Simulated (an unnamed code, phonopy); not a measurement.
# How KBr (Fm-3m) expands on warming, part 3 of 4

Wanted: α(T), C_P(T) and B(T) of KBr in the quasi-harmonic approximation.

Measurements to reproduce:
- volume expansion coefficient 116.1 1e-6/K and heat capacity C_P per formula unit 52.3 J/mol/K near room temperature (given in “High-Throughput Prediction of Finite-Temperature Properties using the Quasi-Harmonic Approximation”, 2016, arXiv:1603.06924)
- volume expansion coefficient 117.6 1e-6/K near room temperature (given in “Descriptors for thermal expansion in solids”, 2017, arXiv:1701.03966)

unnamed code; DFT LDA, scalar-relativistic, plane waves, PAW (the session's first sound run).

So far, volume expansion coefficient at 300 K (× 1e-6/K): step 7 (free-energy fit) 207.

### 8. Phonons on strained cells, q-mesh 4×4×4

The study relaxes the crystal at several strains, solves the phonons on some of them and minimises the free energy at each temperature (static energy, vibrations, the electrons in a metal, and PV under a set pressure); the q-mesh sets how far the force constants reach.

This step: DFT LDA, scalar-relativistic, plane waves, PAW (unnamed code).

Input file input.yaml:

```yaml
crystal:
  lattice:
    - [0.0, 3.1857844885, 3.1857844885]
    - [3.1857844885, 0.0, 3.1857844885]
    - [3.1857844885, 3.1857844885, 0.0]
  atoms:
    - { symbol: K, position: [0.0, 0.0, 0.0] }
    - { symbol: Br, position: [0.5, 0.5, 0.5] }
kpoints:
  mp_grid: { grid: [8, 8, 8] }
hamiltonian:
  xc: lda
scf:
  occupations: { method: fixed }
output:
  eigenvalues: true
phonons:
  method: dfpt
  qmesh: [4, 4, 4]
  temperatures: { t_max: 500.0, t_step: 25 }
  thermal_expansion: {}
```

Run with:

```bash
$ dft run input.yaml --threads 4 --pin off --max-ram 16384MiB --backend cpu --events-out ev --progress --plain --runs-dir out
```

Numbers of over 12 decimals in the logs are rounded to 6 here.

What it wrote:

```text
[...]
Crystal: 2 atoms, lattice volume = 64.666 Å³
Basis set: ecut = 487.2 eV, 1591 PW (Γ), exchange–correlation on 72×72×72 points (8 copies of the dense FFT grid, shifted against one another)
Bands: 12, of which v1, the nominal top of the filled ones, is band 8 counted from 1 (7 counted from 0)
Symmetry: 48 space group operations
[...]
k-points: 29 of 512
[...]
SCF iter   1: F=—  HF=-4193.642404 eV  |F-HF|=—  |Δ(HF+E_count)|=         —  Δρ=5.04e-3  dr2=9.62e-3  ethr=1.77e-3  ⟨swp⟩=5.3  Hψ=1919  notcnv=0  defer=52
[...]
SCF iter   9: F=-4193.639214 eV  HF=-4193.639214 eV  |F-HF|=9.09e-13  |Δ(HF+E_count)|=  4.00e-11  Δρ=3.34e-8  dr2=7.49e-13  ethr=1.00e-12  ⟨swp⟩=8.5  Hψ=2333  notcnv=0
SCF 1 converged in 9 iterations: F = -4193.639214 eV  dr2 = 7.49e-13
[...]
relax step   1: F+E_penalty+E_count = -4193.63921359 eV  Δ(F+E_penalty+E_count) = +0.000e0 eV  max|allowed force component| = 8.842e-30 eV/Å  Δτ_max = 0.0000 Å  (9 SCF iters, accepted)
SCF converged after 9 iterations
Free energy (F): -4193.639214 eV
[...]
Internal energy: -4193.639214 eV  (E = F + TS)
E sigma→0 (E₀):  -4193.639214 eV
Fermi energy:    1.555255 eV
[...]
--- Stress (GPa, compression-positive) ---
        0.000409      -0.000000      -0.000000
        0.000000       0.000409       0.000000
        0.000000       0.000000       0.000409
  P = ⅓ Tr σ = 0.0004 GPa (0.004 kbar)
--- Band table (eV; the first three rows and the last of 29) ---
  k-point 0: bands = [... 4 lower, -9.3906, 1.5553, 1.5553, 1.5553, 5.8763, 8.9073, 8.9073, 8.9073]
  k-point 1: bands = [... 4 lower, -9.3445, 1.2639, 1.4826, 1.4826, 6.3314, 8.8029, 9.1143, 9.1143]
  k-point 2: bands = [... 4 lower, -9.2390, 0.6991, 1.3169, 1.3169, 7.2463, 8.8658, 9.6919, 9.6919]
  k-point 28: bands = [... 4 lower, -9.2807, 0.8489, 0.8489, 0.8636, 8.7525, 8.7525, 9.9289, 10.7141]
── thermal expansion: 3 new cells, 3 in all ──
thermal expansion: relaxation of cell 2
thermal expansion: relaxation of cell 3
── thermal expansion: 2 new cells, 5 in all ──
thermal expansion: relaxation of cell 4
thermal expansion: lower-state search of cell 4
thermal expansion: phonons of cell 4
thermal expansion: relaxation of cell 5
thermal expansion: phonons of cell 5
── thermal expansion: 6 new cells, 11 in all ──
thermal expansion: relaxation of cell 6
thermal expansion: relaxation of cell 7
thermal expansion: relaxation of cell 8
thermal expansion: relaxation of cell 9
thermal expansion: relaxation of cell 10
thermal expansion: relaxation of cell 11
thermal expansion: phonons of cell 6
thermal expansion: phonons of cell 7
thermal expansion: phonons of cell 8
--- Relaxed structure (1 steps of the walk, 1 accepted, 0 SCFs on fresh bases) ---
  F+E_penalty+E_count = -4193.63921359 eV   max|allowed force component| = 8.842e-30 eV/Å
  atoms:
    - { symbol: K, position: [0.0, 0.0, 0.0] }
    - { symbol: Br, position: [0.5, 0.5, 0.5] }
--- Thermal expansion: 11 cells in 3 rounds, 0 GPa ---
  no lower state was reached at cell 4
  without vibrations: a 4.50541, b 4.50541, c 4.50541 Å, V 64.6677 Å³, B 20.27 GPa
  at 0 K: a 4.51728, b 4.51728, c 4.51728 Å, V 65.1802 Å³, B 19.74 GPa
  zero-point expansion: a +0.263, b +0.263, c +0.263, V +0.792 %
[...]
0.00    4.51728    4.51728    4.51728    65.1802 |    0.00    0.00    0.00    0.00 |   80.43 |     0.000     0.000 |    19.74    19.74
    50.00    4.51842    4.51842    4.51842    65.2296 |   15.08   15.08   15.08   45.23 |   93.65 |    27.549    27.470 |    19.58    19.64
   100.00    4.52347    4.52347    4.52347    65.4484 |   27.26   27.26   27.26   81.79 |  100.75 |    42.458    41.955 |    19.09    19.32
   150.00    4.53021    4.53021    4.53021    65.7416 |   31.78   31.78   31.78   95.35 |  105.12 |    47.129    46.129 |    18.53    18.93
   200.00    4.53773    4.53773    4.53773    66.0696 |   34.40   34.40   34.40  103.20 |  108.64 |    49.271    47.750 |    17.95    18.52
   250.00    4.54578    4.54578    4.54578    66.4219 |   36.47   36.47   36.47  109.40 |  111.89 |    50.604    48.527 |    17.35    18.09
   298.15    4.55398    4.55398    4.55398    66.7817 |   38.33   38.33   38.33  114.98 |       - |    51.599    48.943 |    16.76    17.67
   325.00    4.55873    4.55873    4.55873    66.9910 |   39.37   39.37   39.37  118.11 |  116.73 |    52.103    49.099 |    16.42    17.43
   375.00    4.56794    4.56794    4.56794    67.3979 |   41.40   41.40   41.40  124.19 |  120.07 |    53.011    49.306 |    15.78    16.97
   425.00    4.57765    4.57765    4.57765    67.8287 |   43.59   43.59   43.59  130.77 |  123.60 |    53.934    49.444 |    15.12    16.50
   475.00    4.58791    4.58791    4.58791    68.2859 |   46.02   46.02   46.02  138.07 |  127.36 |    54.920    49.540 |    14.45    16.01
   500.00    4.59327    4.59327    4.59327    68.5254 |   47.35   47.35   47.35  142.06 |  129.36 |    55.448    49.578 |    14.10    15.77
[...]
vibrations' free energy: its fit leaves 0.0002 meV an atom at the most
  the electrons' free energy at temperature is not in it: every band gap is over 0.52 eV
  free energies summed between the sampled wave vectors
[...]
band gaps on the cells' k-points are 4.051 to 4.411 eV
```

Run time: 12 min. Hardware: 4 threads of Arm Neoverse V1, shared host; peak memory 1.3 GiB; 45 min of CPU time.

Numbers from this step:

| Item | Value |
| --- | --- |
| volume expansion coefficient at 298 K | 115.0 1e-6/K |
| C_P at 298 K | 25.8 J/mol-atom/K |
| entropy at 298 K | 47.09 J/mol-atom/K |
| isothermal bulk modulus at 298 K | 16.76 GPa |
| Grüneisen parameter at 298 K | 1.583 |
| volume at 298 K | 33.39 Å³/atom |
| principal linear expansion coefficients at 298 K | 38.33, 38.33, 38.33 1e-6/K |

Strained cells of the study; zero-point energy where phonons were solved; the pressures are stresses at a fixed cutoff and can carry an offset from the finite basis. Expansion cells, by row:

```
cell  |a| (Å)  |b| (Å)  |c| (Å)  V (Å³/atom)  E - E_lowest (meV/atom)  pressure, compression positive (GPa)  gap (eV)  zero-point energy (meV/atom)
   1    4.505    4.505    4.505        32.33                        0                                -0.009     4.321                             -
   2    4.541    4.541    4.541        33.12                    1.139                                -0.466     4.251                             -
   3     4.47     4.47     4.47        31.57                    1.198                                 0.505     4.393                             -
   4    4.506    4.506    4.506        32.34                        0                                -0.016      4.32                         18.38
   5    4.528    4.528    4.528        32.83                    0.467                                -0.307     4.276                          17.9
   6    4.561    4.561    4.561        33.55                     2.69                                -0.692     4.214                         17.21
   7    4.589    4.589    4.589        34.17                    5.914                                -0.985     4.163                         16.64
   8    4.617    4.617    4.617         34.8                     10.3                                 -1.25     4.114                         16.08
   9    4.461    4.461    4.461        31.39                     1.85                                 0.637     4.411                             -
  10    4.483    4.483    4.483        31.86                    0.447                                 0.299     4.365                             -
  11    4.654    4.654    4.654        35.65                    17.65                                -1.558     4.051                             -
```

Quasi-harmonic; a, b, c are the run's own cell vectors. Expansion, by row:

```
T (K)  a (Å)  b (Å)  c (Å)  alpha (deg)  beta (deg)  gamma (deg)  cell volume (Å³/cell)  alpha_a (1e-6/K)  alpha_b (1e-6/K)  alpha_c (1e-6/K)  alpha_V (1e-6/K)  C_P (J/mol-atom/K)  C_V (J/mol-atom/K)  S (J/mol-atom/K)  B_T (GPa)  B_S (GPa)  Grueneisen  extrapolation  fit error (1e-6/K)
    0  4.517  4.517  4.517           60          60           60                  65.18                 0                 0                 0                 0                   0                   0                 0      19.74      19.74           -              0                   0
   25  4.517  4.517  4.517           60          60           60                  65.18              3.49              3.49              3.49             10.47               5.169               5.168             2.163      19.72      19.73       0.785              0                   0
   50  4.518  4.518  4.518           60          60           60                  65.23             15.08             15.08             15.08             45.23               13.78               13.73             8.565      19.58      19.64       1.266              0                0.01
   75  4.521  4.521  4.521           60          60           60                  65.32              22.9              22.9              22.9             68.69               18.68               18.55             15.19      19.35      19.49       1.409              0                0.01
  100  4.523  4.523  4.523           60          60           60                  65.45             27.26             27.26             27.26             81.79               21.23               20.98             20.95      19.09      19.32       1.467              0                0.02
  125  4.527  4.527  4.527           60          60           60                  65.59             29.94             29.94             29.94             89.81               22.67               22.29             25.86      18.81      19.13       1.497              0                0.03
  150   4.53   4.53   4.53           60          60           60                  65.74             31.78             31.78             31.78             95.35               23.57               23.06             30.07      18.53      18.93       1.517              0                0.03
  175  4.534  4.534  4.534           60          60           60                   65.9             33.21             33.21             33.21             99.62               24.18               23.55             33.75      18.24      18.73       1.531              0                0.03
  200  4.538  4.538  4.538           60          60           60                  66.07              34.4              34.4              34.4             103.2               24.64               23.88             37.01      17.95      18.52       1.544              0                0.03
  225  4.542  4.542  4.542           60          60           60                  66.24             35.47             35.47             35.47             106.4                  25                24.1             39.94      17.65      18.31       1.555              0                0.03
  250  4.546  4.546  4.546           60          60           60                  66.42             36.47             36.47             36.47             109.4                25.3               24.26             42.59      17.35      18.09       1.565              0                0.04
  275   4.55   4.55   4.55           60          60           60                  66.61             37.44             37.44             37.44             112.3               25.57               24.39             45.01      17.05      17.88       1.575              0                0.05
298.1  4.554  4.554  4.554           60          60           60                  66.78             38.33             38.33             38.33               115                25.8               24.47             47.09      16.76      17.67       1.584              0                0.06
  300  4.554  4.554  4.554           60          60           60                   66.8              38.4              38.4              38.4             115.2               25.82               24.48             47.25      16.74      17.65       1.584              0                0.06
  325  4.559  4.559  4.559           60          60           60                  66.99             39.37             39.37             39.37             118.1               26.05               24.55             49.32      16.42      17.43       1.594              0                0.07
  350  4.563  4.563  4.563           60          60           60                  67.19             40.37             40.37             40.37             121.1               26.28               24.61             51.26      16.11       17.2       1.604              0                0.08
  375  4.568  4.568  4.568           60          60           60                   67.4              41.4              41.4              41.4             124.2               26.51               24.65             53.08      15.78      16.97       1.614              0                0.08
  400  4.573  4.573  4.573           60          60           60                  67.61             42.47             42.47             42.47             127.4               26.73               24.69              54.8      15.46      16.73       1.624              0                0.08
  425  4.578  4.578  4.578           60          60           60                  67.83             43.59             43.59             43.59             130.8               26.97               24.72             56.43      15.12       16.5       1.634              0                0.08
  450  4.583  4.583  4.583           60          60           60                  68.05             44.77             44.77             44.77             134.3               27.21               24.75             57.98      14.79      16.26       1.645              0                0.06
  475  4.588  4.588  4.588           60          60           60                  68.29             46.02             46.02             46.02             138.1               27.46               24.77             59.45      14.45      16.01       1.656              0                0.06
  500  4.593  4.593  4.593           60          60           60                  68.53             47.35             47.35             47.35             142.1               27.72               24.79             60.87       14.1      15.77       1.667              0                0.12
```

The expansion coefficient by temperature; values in 1e-6/K:

```
temperature (K)  volume  principal 1
              0       0            0
             25    10.5         3.49
             50    45.2         15.1
             75    68.7         22.9
            100    81.8         27.3
            125    89.8         29.9
            150    95.3         31.8
            175    99.6         33.2
            200     103         34.4
            225     106         35.5
            250     109         36.5
            275     112         37.4
            298     115         38.3
            300     115         38.4
            325     118         39.4
            350     121         40.4
            375     124         41.4
            400     127         42.5
            425     131         43.6
            450     134         44.8
            475     138         46.0
            500     142         47.4
```

Changing the q-mesh (1×1×1 → 4×4×4) takes the volume expansion at 298 K from 205 to 115 × 10⁻⁶/K and B_T from 14.6 to 16.8 GPa.

### 9. Free-energy fit

This step: DFT LDA, scalar-relativistic, plane waves, PAW (phonopy 4.10.0).

This step gave:

| Item | Value |
| --- | --- |
| volume expansion coefficient at 300 K | 115.1 1e-6/K |
| isothermal bulk modulus at 300 K | 16.75 GPa |
| C_P at 300 K | 25.84 J/mol-atom/K |
| Grüneisen parameter at 300 K | 1.584 |

Table of energy (each curve on its own zero) by volume; values in meV/atom:

```
volume (Å³/atom)  static  F at 0 K  F at 300 K  F at 500 K
          32.343       0      1.13        4.51        7.41
          32.831    0.47      1.12        3.17        4.91
          33.551    2.69      2.66        2.68        2.68
          34.172    5.91      5.31        3.54        2.01
          34.804    10.3      9.14        5.47        2.36
```

Phonopy-qha, vinet fit of F(V) at each temperature. Qha vinet, by row:

```
T (K)  fitted volume (Å³/atom)  alpha_V (1e-6/K)  B_T (GPa)  C_P (J/mol-atom/K)  Grueneisen
   75                    32.66             66.97      19.35               18.64       1.375
  100                    32.72             80.94      19.09               21.28       1.452
  125                     32.8             89.37      18.82               22.74        1.49
  150                    32.87              95.1      18.54               23.63       1.513
  175                    32.95             99.46      18.25               24.24        1.53
  200                    33.04             103.1      17.96               24.68       1.543
  225                    33.12             106.3      17.66               25.04       1.554
  250                    33.21             109.3      17.36               25.34       1.565
  275                     33.3             112.2      17.06                25.6       1.575
  300                     33.4             115.1      16.75               25.84       1.584
  325                     33.5             118.1      16.43               26.07       1.594
  350                     33.6             121.1      16.11                26.3       1.604
  375                     33.7             124.2      15.79               26.52       1.614
  400                     33.8             127.4      15.46               26.75       1.624
  425                    33.91             130.8      15.13               26.98       1.635
  450                    34.03             134.3      14.79               27.22       1.645
  475                    34.14             138.1      14.45               27.47       1.656
```

The volume expansion coefficient by temperature; values in 1e-6/K:

```
temperature (K)  phonopy-qha, Vinet  unnamed's own study
             75                67.0                68.7
            100                80.9                81.8
            125                89.4                89.8
            150                95.1                95.3
            175                99.5                99.6
            200                 103                 103
            225                 106                 106
            250                 109                 109
            275                 112                 112
            300                 115                 115
            325                 118                 118
            350                 121                 121
            375                 124                 124
            400                 127                 127
            425                 131                 131
            450                 134                 134
            475                 138                 138
```

The fit gives a volume expansion of 115 × 10⁻⁶/K at 300 K, against 115 at 298 K from the study itself, whose static fit uses more cells.

(Continued in part 4 of 4.)

[Logs are printed without paths, hosts, clocks, repeated set-up lines and the standing remarks that a program may print on its own settings, such as how far it seeks lower states.]

[Hosts, paths, dates, database ids (printed as entryN), source tags and the programs' standing remarks are cut or masked in the printed files.]

[A step with changed settings may run another functional than the one named; its input shows which.]
